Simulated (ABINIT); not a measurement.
# WN2 (P-6m2): G0W0 in ABINIT against the screening cutoff in the self-energy

How does the gap of WN2 (P-6m2) converge in the screening cutoff in the self-energy?

Method: LDA and many-body steps on it, plane waves, in ABINIT 10.8.3.

### Step 1. Set-up

It takes space group P-6m2 (No. 187, hexagonal). The conventional cell has a = 2.916 Å, b = 2.916 Å, c = 3.901 Å, α = 90.00°, β = 90.00°, γ = 120.00°. Nearest to W lie 6 N at 2.09 Å. Nearest to N lie 1 N at 1.42 Å and 3 W at 2.09 Å. Farther neighbours and most contacts between anions are not listed.

Structure file:

```cif
data_structure
_symmetry_space_group_name_H-M 'P 1'
_symmetry_Int_Tables_number 1
_cell_length_a 2.9164
_cell_length_b 2.9164
_cell_length_c 3.9011
_cell_angle_alpha 90.000
_cell_angle_beta 90.000
_cell_angle_gamma 120.000
_cell_volume 28.74
loop_
_atom_site_label
_atom_site_type_symbol
_atom_site_fract_x
_atom_site_fract_y
_atom_site_fract_z
_atom_site_occupancy
W1 W 0.66667 0.33333 0.50000 1
N2 N 0.00000 0.00000 0.81825 1
N3 N 0.00000 0.00000 0.18175 1
```

The cell and positions are those that the Materials Project relaxed with its own functionals (PBE, PBE+U or r2SCAN), kept fixed. Spin-orbit coupling is left out unless a step names it.

### Step 2. Screening, 3×3×4 mesh, 58 bands, screening to 176.9 eV

This step: ABINIT 10.8.3; RPA screening on LDA, plane waves, norm-conserving pseudopotentials.

The RPA dielectric matrix is built and inverted for each q.

Contents of run.abi:

```
acell 3*1.0 Angstrom
rprim 
  2.916411721865 -0.000000000017 0.000000000000
  -1.458205860918 2.525686639039 0.000000000000
  0.000000000000 0.000000000000 3.901108730000
ntypat 2
znucl 74 7
natom 3
typat 1 2 2
xred 
  0.666666666667 0.333333333333 0.500000000000
  0.000000000000 -0.000000000000 0.818249040000
  0.000000000000 -0.000000000000 0.181750960000
pp_dirpath "pseudos"
pseudos "W.upf, N.upf"
ecut 36
ngkpt 3 3 4
nshiftk 1
shiftk 0 0 0
kptopt 1
chksymbreak 0
istwfk *1
occopt 1
irdwfk 1
optdriver 3
nband 58
ecuteps 6.5
inclvkb 2
awtr 1
symchi 1
indata_prefix "in"
outdata_prefix "out"
tmpdata_prefix "tmp"
```

Launch:

```console
$ OMP_NUM_THREADS=1 mpirun -n 4 abinit run.abi > log
```

Log:

```text
.Version 10.8.3 of ABINIT. v10.8.2 released Aug 2026.

 Symmetries : space group P-6 m 2 (#187); Bravais hP (primitive hexag.)
[... echo of the input left out ...]
== DATASET  1 ==================================================================
-   mpi_nproc: 4, omp_nthreads: 1 (-1 if OMP is not activated)

--- !DatasetInfo
iteration_state: {dtset: 1, }
dimensions: {natom: 3, nkpt: 9, mband: 58, nsppol: 1, nspinor: 1, nspden: 1, mpw: 2041, }
cutoff_energies: {ecut:  36.0, pawecutdg:  -1.0, }
electrons: {nelect:   2.40000000E+01, charge:   0.00000000E+00, occopt:   1.00000000E+00, tsmear:   1.00000000E-02, }

 SCREENING: Calculation of the susceptibility and dielectric matrices

 Based on a program developped by R.W. Godby, V. Olevano, G. Onida, and L. Reining.
 Incorporated in ABINIT by V. Olevano, G.-M. Rignanese, and M. Torrent.
.Using double precision arithmetic ; gwpc =  8

[... cell and pseudopotentials left out ...]
--------------------------------------------------------------------------------

 ==== K-mesh for the wavefunctions ====
 Number of points in the irreducible wedge :     9
[... list of points left out ...]
 Together with 12 symmetry operations and time-reversal symmetry
 yields    36 points in the full Brillouin Zone.

 ==== Q-mesh for the screening function ====
 Number of points in the irreducible wedge :     9
[... list of points left out ...]
 Together with 12 symmetry operations and time-reversal symmetry
 yields    36 points in the full Brillouin Zone.

 setmesh: FFT mesh size selected  =    20x   20x   30
          total number of points  =        12000

 vcoul_init : cutoff-mode = AUXILIARY_FUNCTION
 q-points for optical limit:   1
     1)      0.000010    0.000020    0.000030

- screening: taking advantage of time-reversal symmetry
- Maximum band index for partially occupied states nbvw = 12
- Remaining bands to be divided among processors   nbcw = 46
- Number of bands treated by each node ~11

 Number of electrons calculated from density =   24.0000; Expected =   24.0000
 average of density, n =  0.123765
 r_s =    1.2448
 omega_plasma =   33.9355 [eV]

 calculating chi0 at frequencies [eV] :
  1    0.000000E+00    0.000000E+00
  2    0.000000E+00    3.393554E+01

--------------------------------------------------------------------------------
  q-point number  1        q = ( 0.000000, 0.000000, 0.000000) [r.l.u.]
--------------------------------------------------------------------------------
[... chi0 elements left out ...]
 For q-point:  0.000010 0.000020 0.000030
  dielectric constant =  16.9045
  dielectric constant without local fields =  18.5979

  Average fulfillment of the sum rule on Im[epsilon] for q-point    1 :     65.34  [%]
[... wings left out ...]
  q-point number  2        q = ( 0.333333, 0.000000, 0.000000) [r.l.u.]
--------------------------------------------------------------------------------
[... chi0 elements left out ...]
  Average fulfillment of the sum rule on Im[epsilon] for q-point    2 :     77.65  [%]

 [... 7 further q-points ...]
```

Elapsed: 8.7 s, on 4 MPI ranks of Arm Neoverse V1, shared host; peak memory 0.47 GiB; 34 s of CPU time.

Numbers from this step:

| Quantity | Value |
| --- | --- |
| ε∞ with local fields, on this mesh, along the program's q direction | 16.90 |
| the same without local fields | 18.60 |
| plasma frequency | 33.94 eV |
| plane waves in the screening matrix | 159 |

Local fields lower ε∞ by 9 %. On a Γ-centred mesh this coarse the value itself is usually too large, while a short band sum pulls it down.

### Step 3. 0.7 Ha

This step: G0W0 on LDA, plane waves, norm-conserving pseudopotentials.

run.abi: that of step 2 with these lines changed.

```diff
@@ -24,8 +24,19 @@
 irdwfk 1
-optdriver 3
+optdriver 4
 nband 58
-ecuteps 6.5
-inclvkb 2
-awtr 1
-symchi 1
+gwcalctyp 0
+ecutsigx 36
+symsigma 1
+nkptgw 3
+kptgw 
+  0.3333333333 0.3333333333 0.5000000000
+  0.3333333333 0.3333333333 0.0000000000
+  0.0000000000 0.0000000000 0.0000000000
+bdgw 
+  11 14
+  11 14
+  10 14
+ecuteps 0.7
+irdscr 1
+ppmodel 1
 indata_prefix "in"
```

Log:

```text
.Version 10.8.3 of ABINIT. v10.8.2 released Aug 2026.

 Symmetries : space group P-6 m 2 (#187); Bravais hP (primitive hexag.)
[... echo of the input left out ...]
== DATASET  1 ==================================================================
-   mpi_nproc: 4, omp_nthreads: 1 (-1 if OMP is not activated)

--- !DatasetInfo
iteration_state: {dtset: 1, }
dimensions: {natom: 3, nkpt: 9, mband: 58, nsppol: 1, nspinor: 1, nspden: 1, mpw: 2041, }
cutoff_energies: {ecut:  36.0, pawecutdg:  -1.0, }
electrons: {nelect:   2.40000000E+01, charge:   0.00000000E+00, occopt:   1.00000000E+00, tsmear:   1.00000000E-02, }

 SIGMA: Calculation of the GW corrections

 Based on a program developped by R.W. Godby, V. Olevano, G. Onida, and L. Reining.
 Incorporated in ABINIT by V. Olevano, G.-M. Rignanese, and M. Torrent.
.Using double precision arithmetic ; gwpc =  8

[... cell and pseudopotentials left out ...]
--------------------------------------------------------------------------------

 ==== K-mesh for the wavefunctions ====
 Number of points in the irreducible wedge :     9
[... list of points left out ...]
 Together with 12 symmetry operations and time-reversal symmetry
 yields    36 points in the full Brillouin Zone.

 ==== Q-mesh for screening function ====
 Number of points in the irreducible wedge :     9
[... list of points left out ...]
 Together with 12 symmetry operations and time-reversal symmetry
 yields    36 points in the full Brillouin Zone.

 vcoul_init : cutoff-mode = AUXILIARY_FUNCTION
 q-points for optical limit:   1
     1)      0.000010    0.000020    0.000030
 setmesh: FFT mesh size selected  =    25x   25x   40
          total number of points  =        25000

 Number of electrons calculated from density =   24.0000; Expected =   24.0000
 average of density, n =  0.123765
 r_s =    1.2448
 omega_plasma =   33.9355 [eV]

 === KS Band Gaps ===
  >>>> For spin  1
   Minimum direct gap =   1.6519 [eV], located at k-point      :   0.3333  0.3333  0.5000
   Fundamental gap    =   1.2604 [eV], Top of valence bands at :   0.3333  0.3333  0.5000
                                       Bottom of conduction at :   0.3333  0.3333  0.0000
 SIGMA fundamental parameters:
 PLASMON POLE MODEL  1
 number of plane-waves for SigmaX                 2041
 number of plane-waves for SigmaC and W              3
 number of plane-waves for wavefunctions          2041
 number of bands                                    58
 number of independent spin polarizations            1
 number of spinorial components                      1
 number of k-points in IBZ                           9
 number of q-points in IBZ                           9
 number of symmetry operations                      12
 number of k-points in BZ                           36
 number of q-points in BZ                           36
 number of frequencies for dSigma/dE                 9
 frequency step for dSigma/dE [eV]                0.25
 number of omega for Sigma on real axis              0
 max omega for Sigma on real axis  [eV]           0.00
 zcut for avoiding poles [eV]                     0.10

 EPSILON^-1 parameters (SCR file):
 dimension of the eps^-1 matrix on file            159
 dimension of the eps^-1 matrix used                 3
 number of plane-waves for wavefunctions          2041
 number of bands                                    58
 number of q-points in IBZ                           9
 number of frequencies                               2
 number of real frequencies                          1
 number of imag frequencies                          1

 matrix elements of self-energy operator (all in [eV])

 Perturbative Calculation

--- !SelfEnergy_ee
iteration_state: {dtset: 1, }
kpoint     : [   0.333,    0.333,    0.500, ]
spin       : 1
KS_gap     :    1.652
QP_gap     :    2.466
Delta_QP_KS:    0.814
data: !SigmaeeData |
     Band     E0 <VxcDFT>   SigX SigC(E0)      Z dSigC/dE  Sig(E)    E-E0       E
       11  10.580 -15.275 -17.954   3.254   0.858  -0.165 -14.782   0.493  11.073
       12  14.224 -17.990 -18.782   2.049   0.866  -0.155 -16.902   1.088  15.312
       13  15.875 -17.786 -12.303  -3.293   0.869  -0.151 -15.884   1.902  17.777
       14  16.050 -17.592 -12.518  -2.984   0.865  -0.156 -15.783   1.809  17.859

--- !SelfEnergy_ee
iteration_state: {dtset: 1, }
kpoint     : [   0.333,    0.333,    0.000, ]
spin       : 1
KS_gap     :    2.046
QP_gap     :    3.285
Delta_QP_KS:    1.239
data: !SigmaeeData |
     Band     E0 <VxcDFT>   SigX SigC(E0)      Z dSigC/dE  Sig(E)    E-E0       E
       11  12.821 -16.371 -17.254   2.302   0.860  -0.163 -15.151   1.220  14.042
       12  13.438 -17.775 -20.404   3.121   0.868  -0.152 -17.348   0.427  13.865
[...]
--- !SelfEnergy_ee
iteration_state: {dtset: 1, }
kpoint     : [   0.000,    0.000,    0.000, ]
spin       : 1
KS_gap     :    2.511
QP_gap     :    2.993
Delta_QP_KS:    0.482
data: !SigmaeeData |
     Band     E0 <VxcDFT>   SigX SigC(E0)      Z dSigC/dE  Sig(E)    E-E0       E
[...]
12  13.045 -16.557 -17.248   2.128   0.866  -0.154 -15.312   1.245  14.290
       13  15.556 -17.597 -12.717  -2.886   0.866  -0.154 -15.870   1.727  17.283
       14  15.556 -17.597 -12.717  -2.886   0.866  -0.154 -15.870   1.727  17.283

== END DATASET(S) ==============================================================
================================================================================

 -outvars: echo values of variables after computation  --------
           etotal      0.0000000000E+00
            nband          58
             nkpt           9
          spgroup         187
 [... the other variables as echoed above ...]

 Calculation completed.
```

It took 2.8 s on 4 MPI ranks; peak memory 0.09 GiB; 11 s of CPU time.

This step gave:

* G0W0 gap on the points computed: 1.838 eV
* starting gap on the mesh: 1.260 eV
* k of the valence top: 0.3333, 0.3333, 0.5
* k of the conduction bottom: 0.3333, 0.3333, 0
* Z at the valence top: 0.866
* Z at the conduction bottom: 0.866
* least direct G0W0 gap on the computed points: 2.465 eV

### Step 4. 1.3 Ha

run.abi: that of step 3 with these lines changed.

```diff
@@ -38,3 +38,3 @@
   10 14
-ecuteps 0.7
+ecuteps 1.3
 irdscr 1
```

Log:

```text
.Version 10.8.3 of ABINIT. v10.8.2 released Aug 2026.

 Symmetries : space group P-6 m 2 (#187); Bravais hP (primitive hexag.)
[... echo of the input left out ...]
== DATASET  1 ==================================================================
-   mpi_nproc: 4, omp_nthreads: 1 (-1 if OMP is not activated)

--- !DatasetInfo
iteration_state: {dtset: 1, }
dimensions: {natom: 3, nkpt: 9, mband: 58, nsppol: 1, nspinor: 1, nspden: 1, mpw: 2041, }
cutoff_energies: {ecut:  36.0, pawecutdg:  -1.0, }
electrons: {nelect:   2.40000000E+01, charge:   0.00000000E+00, occopt:   1.00000000E+00, tsmear:   1.00000000E-02, }

 SIGMA: Calculation of the GW corrections

 Based on a program developped by R.W. Godby, V. Olevano, G. Onida, and L. Reining.
 Incorporated in ABINIT by V. Olevano, G.-M. Rignanese, and M. Torrent.
.Using double precision arithmetic ; gwpc =  8

[... cell and pseudopotentials left out ...]
--------------------------------------------------------------------------------

 ==== K-mesh for the wavefunctions ====
 Number of points in the irreducible wedge :     9
[... list of points left out ...]
 Together with 12 symmetry operations and time-reversal symmetry
 yields    36 points in the full Brillouin Zone.

 ==== Q-mesh for screening function ====
 Number of points in the irreducible wedge :     9
[... list of points left out ...]
 Together with 12 symmetry operations and time-reversal symmetry
 yields    36 points in the full Brillouin Zone.

 vcoul_init : cutoff-mode = AUXILIARY_FUNCTION
 q-points for optical limit:   1
     1)      0.000010    0.000020    0.000030
 setmesh: FFT mesh size selected  =    25x   25x   40
          total number of points  =        25000

 Number of electrons calculated from density =   24.0000; Expected =   24.0000
[...]
number of plane-waves for wavefunctions          2041
 number of bands                                    58
 number of q-points in IBZ                           9
 number of frequencies                               2
 number of real frequencies                          1
 number of imag frequencies                          1

 matrix elements of self-energy operator (all in [eV])

 Perturbative Calculation

--- !SelfEnergy_ee
iteration_state: {dtset: 1, }
kpoint     : [   0.333,    0.333,    0.500, ]
spin       : 1
KS_gap     :    1.652
QP_gap     :    1.919
Delta_QP_KS:    0.267
data: !SigmaeeData |
     Band     E0 <VxcDFT>   SigX SigC(E0)      Z dSigC/dE  Sig(E)    E-E0       E
       11  10.580 -15.275 -17.954   2.924   0.825  -0.212 -15.073   0.202  10.781
       12  14.224 -17.990 -18.782   1.782   0.828  -0.208 -17.170   0.820  15.043
       13  15.875 -17.786 -12.303  -4.173   0.830  -0.205 -16.699   1.087  16.962
[...]
--- !SelfEnergy_ee
iteration_state: {dtset: 1, }
kpoint     : [   0.333,    0.333,    0.000, ]
spin       : 1
KS_gap     :    2.046
QP_gap     :    2.793
Delta_QP_KS:    0.747
data: !SigmaeeData |
     Band     E0 <VxcDFT>   SigX SigC(E0)      Z dSigC/dE  Sig(E)    E-E0       E
[...]
--- !SelfEnergy_ee
iteration_state: {dtset: 1, }
kpoint     : [   0.000,    0.000,    0.000, ]
spin       : 1
KS_gap     :    2.511
QP_gap     :    3.056
Delta_QP_KS:    0.545
data: !SigmaeeData |
     Band     E0 <VxcDFT>   SigX SigC(E0)      Z dSigC/dE  Sig(E)    E-E0       E
[...]
13  15.556 -17.597 -12.717  -3.344   0.830  -0.205 -16.322   1.275  16.831
       14  15.556 -17.597 -12.717  -3.344   0.830  -0.205 -16.322   1.275  16.831

== END DATASET(S) ==============================================================
================================================================================

 -outvars: echo values of variables after computation  --------
           etotal      0.0000000000E+00
            nband          58
             nkpt           9
          spgroup         187
 [... the other variables as echoed above ...]

 Calculation completed.
```

It took 2.8 s on 4 MPI ranks; peak memory 0.09 GiB.

Numbers from this step:

| Quantity | Value |
| --- | --- |
| G0W0 gap on the points computed | 1.681 eV |
| starting gap on the mesh | 1.260 eV |
| k of the valence top | 0.3333, 0.3333, 0.5 |
| k of the conduction bottom | 0.3333, 0.3333, 0 |
| Z at the valence top | 0.828 |
| Z at the conduction bottom | 0.828 |
| least direct G0W0 gap on the computed points | 1.919 eV |

### Step 5. 2.3 Ha

The self-energy is evaluated for the states that the input lists, and the levels follow from it, in one-shot runs by the linearised quasiparticle equation.

run.abi: that of step 4 with these lines changed.

```diff
@@ -38,3 +38,3 @@
   10 14
-ecuteps 1.3
+ecuteps 2.3
 irdscr 1
```

Log:

```text
.Version 10.8.3 of ABINIT. v10.8.2 released Aug 2026.

 Symmetries : space group P-6 m 2 (#187); Bravais hP (primitive hexag.)
[... echo of the input left out ...]
== DATASET  1 ==================================================================
-   mpi_nproc: 4, omp_nthreads: 1 (-1 if OMP is not activated)

--- !DatasetInfo
iteration_state: {dtset: 1, }
dimensions: {natom: 3, nkpt: 9, mband: 58, nsppol: 1, nspinor: 1, nspden: 1, mpw: 2041, }
cutoff_energies: {ecut:  36.0, pawecutdg:  -1.0, }
[...]
Band     E0 <VxcDFT>   SigX SigC(E0)      Z dSigC/dE  Sig(E)    E-E0       E
[...]
13  15.556 -17.597 -12.717  -3.332   0.828  -0.208 -16.316   1.281  16.837
       14  15.556 -17.597 -12.717  -3.332   0.828  -0.208 -16.316   1.281  16.837

== END DATASET(S) ==============================================================
================================================================================

 -outvars: echo values of variables after computation  --------
           etotal      0.0000000000E+00
            nband          58
             nkpt           9
          spgroup         187
 [... the other variables as echoed above ...]

 Calculation completed.
```

The job ended after 2.8 s (4 MPI ranks; peak memory 0.09 GiB).

This step gave:

| Item | Value |
| --- | --- |
| G0W0 gap on the points computed | 1.664 eV |
| starting gap on the mesh | 1.260 eV |
| k of the valence top | 0.3333, 0.3333, 0.5 |
| k of the conduction bottom | 0.3333, 0.3333, 0 |
| least direct G0W0 gap on the computed points | 1.942 eV |

The gap on the mesh goes from 1.26 eV to 1.66 eV, a correction of +0.40 eV.

[end of part 1 of 2]

[Paths, hosts, dates, memory and timing lines, banners, echoed tables and standing remarks are left out of the program output.]

[Logs are printed without paths, hosts, clocks, repeated set-up lines and the standing remarks that a program may print on its own settings, such as how far it seeks lower states.]

[Runs of the session that timed out or met a known fault of the program may be left out.]

[Hosts, paths, dates, database ids (printed as entryN), source tags and the programs' standing remarks are cut or masked in the printed files.]

[G0W0 gaps are taken among the corrected bands and points alone; a level outside them can change the order at an edge.]

[Where the unnamed code stands beside ABINIT at settings called matched, ABINIT's density can come from a denser mesh and the files from another edition; pairs whose starting gaps differed by over 0.03 eV were left out, so agreement reads better than it is.]
